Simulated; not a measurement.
# V_Mg-H2 in MgS (F-43m), charge 0, part 2 of 2

How does the lattice of MgS (F-43m) respond to V_Mg-H2 at charge 0, and which states lie at the filling edge? The model is a cell of 72 host atoms with 1 Mg taken out and 2 H put in.

Plane-wave PAW DFT, PBEsol; relaxation and single points of a defect supercell.

So far. Step 2 (Relaxation, PBEsol): Neighbours of the added atoms: H72: S38 1.37, H73 2.31, S44 2.83 Å; H73: S22 1.37, H72 2.31, S44 2.82 Å.

### Step 3. Levels and charges at this geometry

Level of this step: plane-wave PAW DFT, PBEsol; single point of a neutral defect supercell on the structure relaxed with PBEsol.

This run also reports how far each state near the gap is spread.

File q0.point/input.yaml:

```yaml
crystal:
  checkpoint: "../q0.relax.run"
  host: checkpoint
basis:
  ecutwfc: 420
  xc_grid: 2
hamiltonian:
  xc: pbesol
kpoints:
  mp_grid: { grid: [1, 1, 1], shift: [0.25, 0.25, 0.25] }
scf:
  occupations: { method: fixed }
  max_iter: 100
output:
  forces: true
  eigenvalues: true
  charged_corrections:
    epsilon: 4.14
    static_epsilon: 6.69
    defect_position: [0.333333, 0.666667, 0.5]
  eigenstates: { localisation: true }
  populations: true
  band_densities: [{ bands: [v1, v1] }, { bands: [c1, c1] }]
  write_density: true
  write_potential: true
  volumetric_format: npy
  elf: true
checkpoint:
  read: "../q0.relax.run"
  write: "../q0.point.run"
  compress: false
  write_wavefunctions: false
  write_every: 100000
```

Run with:

```sh
$ dft run input.yaml --threads 4 --pin off --max-ram 6594MiB --backend cpu --events-out ev --progress --plain --runs-dir out
```

Numbers of over 12 decimals in the logs are rounded to 6 here.

What it wrote:

```text
[...]
crystal.checkpoint: the structure is that of <dir>, a `relax` run, at its step 6: its result, under pbesol at a charge of 0 e; 73 atoms read, 0 with a starting moment; crystal.structure_sha256 for this input is
[...]
Crystal: 73 atoms, lattice volume = 1624.580 Å³
Basis set: ecut = 420 eV, 31637 PW (Γ), exchange–correlation on 162×162×216 points (8 copies of the dense FFT grid, shifted against one another)
Bands: 357, of which v1, the nominal top of the filled ones, is band 284 counted from 1 (283 counted from 0)
Symmetry: 1 space group operations
[...]
k-points: 1
[...]
SCF iter   1: F=—  HF=-98906.939551 eV  |F-HF|=—  |Δ(HF+E_count)|=         —  Δρ=9.34e-7  dr2=2.39e-8  ethr=1.33e-11  ⟨swp⟩=3.0  Hψ=871  notcnv=0
[...]
SCF iter   2: F=-98906.939551 eV  HF=-98906.939551 eV  |F-HF|=4.83e-9  |Δ(HF+E_count)|=   3.74e-9  Δρ=5.14e-7  dr2=7.51e-9  ethr=4.20e-12  ⟨swp⟩=7.0  Hψ=1720  notcnv=0
SCF 1 converged in 2 iterations: F = -98906.939551 eV  dr2 = 7.51e-9
[...]
SCF converged after 2 iterations
Free energy (F): -98906.939551 eV
[...]
Internal energy: -98906.939551 eV  (E = F + TS)
E sigma→0 (E₀):  -98906.939551 eV
Fermi energy:    3.514212 eV
[...]
--- Forces (eV/Å), atoms counted from 1 ---
  atom   1  Mg     0.00009529     0.00070879     0.00026014
  atom   2  S     -0.00084638     0.00017550    -0.00071006
  [... 19 atoms left out ...]
  atom  22  S     -0.00337526     0.00529392     0.00494049
  [... 4 atoms left out ...]
  atom  27  Mg    -0.00122300     0.00011052     0.00209716
  [... 1 atom left out ...]
  atom  29  Mg    -0.00003955     0.00041518    -0.00005857
  [... 8 atoms left out ...]
  atom  38  S      0.01427139    -0.00744003     0.01164288
  [... 5 atoms left out ...]
  atom  44  S      0.00143620     0.00166144    -0.00136090
  atom  45  S     -0.00125813    -0.00029430     0.00069623
  [... 20 atoms left out ...]
  atom  66  Mg     0.00013781    -0.00119246     0.00143089
  [... 1 atom left out ...]
  atom  68  Mg     0.00077777    -0.00043079    -0.00019779
  [... 3 atoms left out ...]
  atom  72  H     -0.01152846     0.00501626    -0.01087043
  atom  73  H      0.00040183    -0.00355824    -0.00359186
  max |Σ_I F_I| component: 1.48e-5 eV/Å
--- Band table (eV) ---
[...]
--- Löwdin populations: 73 sites ---
  site symbol       q [e]
     0     Mg      8.5924
     1      S      7.2826
  [... 19 atoms left out ...]
    21      S      6.7516
  [... 4 atoms left out ...]
    26     Mg      8.5980
  [... 1 atom left out ...]
    28     Mg      8.5978
  [... 8 atoms left out ...]
    37      S      6.7516
  [... 5 atoms left out ...]
    43      S      7.2458
    44      S      7.2531
  [... 20 atoms left out ...]
    65     Mg      8.5980
  [... 1 atom left out ...]
    67     Mg      8.5978
  [... 3 atoms left out ...]
    71      H      0.8390
    72      H      0.8391
  spilling = 0.007981 (of n_electrons = 568.000000)
--- Band densities, each state counted as filled ---
  window                                       electrons  max residual (eV)  cut levels
  bands: [v1, v1]                               2.000000             1.5e-9           0
  bands: [c1, c1]                               2.000000             9.2e-5           0
```

Elapsed: 26 s, on 4 threads of Arm Neoverse V2, shared host; peak memory 2.9 GiB.

From eigenstates.tsv, first k-point; energies on the run's zero. The participation number counts the atoms that a state is spread over, of 73; bands count from 0.

| spin | band | energy (eV) | occupation | participation | largest share on | share |
| --- | --- | --- | --- | --- | --- | --- |
| both | 278 | 2.898 | 2.00 | 10.0 | S44 | 0.27 |
| both | 279 | 2.964 | 2.00 | 22.2 | S44 | 0.15 |
| both | 280 | 3.010 | 2.00 | 9.1 | S45 | 0.27 |
| both | 281 | 3.074 | 2.00 | 9.6 | S45 | 0.28 |
| both | 282 | 3.075 | 2.00 | 15.2 | S44 | 0.19 |
| both | 283 | 3.514 | 2.00 | 4.2 | S44 | 0.35 |
| both | 284 | 6.648 | 0.00 | 71.9 | Mg54 | 0.02 |
| both | 285 | 7.220 | 0.00 | 65.3 | Mg23 | 0.02 |
| both | 286 | 7.374 | 0.00 | 63.1 | Mg5 | 0.03 |
| both | 287 | 7.425 | 0.00 | 67.4 | Mg39 | 0.02 |
| both | 288 | 7.427 | 0.00 | 67.0 | Mg15 | 0.03 |

Under PBEsol at one point at (¼, ¼, ¼), the highest filled state is spread over 4 of 73 atoms, and the lowest empty one, 3.13 eV above it, is spread over 72 of 73 atoms.

Löwdin populations of the atoms near the centre, and their excess over far atoms of the same element, which can also hold differences between inequivalent host sites (the log counts sites from 0):

| atom | distance from the centre (Å) | electrons | excess |
| --- | --- | --- | --- |
| H73 | 1.28 | 0.839 | - |
| H72 | 1.29 | 0.839 | - |
| S44 | 2.26 | 7.246 | -0.037 |
| S45 | 2.29 | 7.253 | -0.029 |
| S22 | 2.63 | 6.752 | -0.531 |
| S38 | 2.63 | 6.752 | -0.531 |
| Mg27 | 3.88 | 8.598 | 0.005 |
| Mg66 | 3.88 | 8.598 | 0.005 |

Smooth density of the highest filled band in the ab plane at fractional z = 0.500, through the centre, with atoms of Mg and H within 0.45 Å of it.

Values in units of 1e-2 Å⁻³, 13 rows by 16 columns, each cell a mean:
```
0.0 0.0 0.0 0.0 0.0 0.1 0.1 0.1 0.0 0.0 0.0 0.0 0.0 0.0 0.0 0.0
0.0 0.0 0.0 0.0 0.3 0.8 0.3 0.3 0.2 0.0 0.0 0.0 0.0 0.0 0.0 0.0
0.2 0.2 0.0 0.0 0.3 3.3 8.1 2.1 0.3 0.2 0.0 0.2 0.1 0.1 0.1 0.0
0.1 0.1 0.0 0.0 0.1 1.1 7.8 8.7 0.9 0.1 0.0 0.1 0.2 0.0 0.1 0.0
0.0 0.0 0.0 0.0 0.1 0.1 0.5 1.8 1.0 0.1 0.0 0.0 0.0 0.0 0.0 0.0
0.0 0.0 0.0 0.0 0.0 0.1 0.0 0.1 0.1 0.1 0.0 0.0 0.0 0.0 0.0 0.0
0.0 0.0 0.0 0.0 0.0 0.0 0.0 0.0 0.0 0.0 0.0 0.0 0.0 0.0 0.0 0.0
0.0 0.0 0.0 0.0 0.0 0.0 0.2 0.2 0.0 0.0 0.0 0.0 0.0 0.0 0.0 0.0
0.0 0.0 0.0 0.0 0.0 0.0 0.1 0.1 0.1 0.0 0.0 0.0 0.0 0.0 0.0 0.0
0.0 0.0 0.0 0.0 0.0 0.0 0.1 0.1 0.0 0.0 0.0 0.0 0.0 0.0 0.0 0.0
0.0 0.0 0.0 0.0 0.0 0.0 0.1 0.1 0.0 0.0 0.0 0.0 0.0 0.0 0.0 0.0
0.0 0.0 0.0 0.0 0.0 0.1 0.2 0.1 0.0 0.0 0.0 0.0 0.0 0.0 0.0 0.0
0.0 0.0 0.0 0.0 0.0 0.0 0.1 0.1 0.0 0.0 0.0 0.0 0.0 0.0 0.0 0.0
```
Columns run along a (12.0 Å), rows up along b (12.0 Å). Atoms in or near the plane, at fractional coordinates: Mg at (0.00, 0.01), Mg at (0.00, 0.33), Mg at (0.00, 0.67), Mg at (0.34, 0.99), Mg at (0.33, 0.33), Mg at (0.67, 0.00), Mg at (0.68, 0.33), Mg at (0.65, 0.67), H at (0.40, 0.54), H at (0.20, 0.73).

Smooth density of the lowest empty band in the ab plane at fractional z = 0.500, through the centre, with atoms of Mg and H within 0.45 Å of it.

Ten steps, logarithmic in the rise over the least value, from '0' (0.07 × 1e-3 Å⁻³) to '9' (5.99 × 1e-3 Å⁻³), each cell a mean:
```
6566655666666567666777666676666776
6666666667654567777788765677777777
5434566666654456677777654456677776
2144246666541023467777530343467765
3477635776542455435777633676446776
5367746998654466524677654677525777
6534525999875444402455655455304566
6554324789887644323556765654346667
7566655678888876555666665776667776
6566666677889987666677666677777887
6544556666678998766666654456677777
4123335666554566556666420233467776
4257752566641466424666523676336776
5357763366653478742566643577514676
5544430355665446630466554444304555
7555434566676654323566665654345656
6567766777776677666777676677777776
6566777788865677777777765788888887
6444567777765455677777654567888887
4023345677652133356776520334678887
5257643567652577635677534676357887
6457762467764477743677653677536777
5544530366665545422566655455305666
7555322466665655334666765653235667
```
Columns run along a (12.0 Å), rows up along b (12.0 Å). Atoms in or near the plane, at fractional coordinates: Mg at (0.00, 0.01), Mg at (0.00, 0.33), Mg at (0.00, 0.67), Mg at (0.34, 0.99), Mg at (0.33, 0.33), Mg at (0.67, 0.00), Mg at (0.68, 0.33), Mg at (0.65, 0.67), H at (0.40, 0.54), H at (0.20, 0.73).

Valence density in the ab plane at fractional z = 0.500, through the centre, with atoms of Mg and H within 0.45 Å of it. It is the smooth field of the valence electrons, not physical close to the nuclei.

Ten steps, logarithmic in the rise over the least value, from '0' (0 e/Å³) to '9' (23 e/Å³), each cell a mean:
```
7620000001699610000003786100000015
1110000000135410000000133100000000
1111000000001110000000011110000000
1222100000011221100000012221000000
1222221000001222210000012222110000
1122222210001223221000011233211000
3111122210000112221136631122211145
8510000110000001111138983011111269
9720000000000000000004884000000037
3310000000000100000000121000000001
1111000000001221000000011110000000
1122110000001222100000011221000000
1123221000001122210000012222110000
0122322100001122221000011233211000
5212222113441122221113541122211146
9721111114897211111115996111111159
8740000001698400000001698300000016
2310000000134200000000134200000000
1111000000001110000000011110000000
1122110000001221100000011221000000
1122221000001222210000012222110000
1122322100001223221000011232211011
6211222111331112221125531122211257
9721111113797211111127985111111159
```
Columns run along a (12.0 Å), rows up along b (12.0 Å). Atoms in or near the plane, at fractional coordinates: Mg at (0.00, 0.01), Mg at (0.00, 0.33), Mg at (0.00, 0.67), Mg at (0.34, 0.99), Mg at (0.33, 0.33), Mg at (0.67, 0.00), Mg at (0.68, 0.33), Mg at (0.65, 0.67), H at (0.40, 0.54), H at (0.20, 0.73).

### Step 4. Outcome

| Item | Value |
| --- | --- |
| charge | 0 |
| total moment | none, the run has no spin polarisation |
| energy gained in the first finished relaxation of this state as set up | 1.12 eV, from the start as set up |
| largest displacement from the places given at the start | 0.39 Å |
| atoms nearest to the centre | H 1.28, H 1.29, S 2.26, S 2.29, S 2.63, S 2.63 Å |
| highest filled state at the first k-point | spread over 4 of 73 atoms |
| lowest empty state at the first k-point | 3.13 eV above it, spread over 72 of 73 atoms |

In words: At charge 0 the cell relaxes by 1.12 eV from its start (a figure that depends in part on that start) in its first finished relaxation; after the last one (PBEsol) atoms stand up to 0.39 Å from the places given at the start; at the first k-point the highest filled state is spread over 4 of 73 atoms and the lowest empty one lies 3.13 eV above it. place-levels (PBEsol) holds charge 0 at 0 μB (lowest) and 2 μB (2.93 eV over the lowest), and puts (+1/0) at 0.15 eV above the valence top, with a gap of 3.32 eV. The energy fell by 1.119 eV from the randomly displaced start; against the sites as typed, H73 ends farthest off, by 0.39 Å, once the mean shift is taken out. Limits: one k-point off the zone centre stands for the whole zone; PBEsol makes the gap too small and tends to spread out bound carriers.

[Logs are printed without paths, hosts, clocks, repeated set-up lines and the standing remarks that a program may print on its own settings, such as how far it seeks lower states.]

[Hosts, paths, dates, database ids (printed as entryN), source tags and the programs' standing remarks are cut or masked in the printed files.]

[A defect's name tells the site on which it was built; relaxed atoms can leave that site.]

[For some hosts the program warned that the k-mesh of the response run may be too coarse for force constants and the static dielectric constant; such warnings are not shown here.]
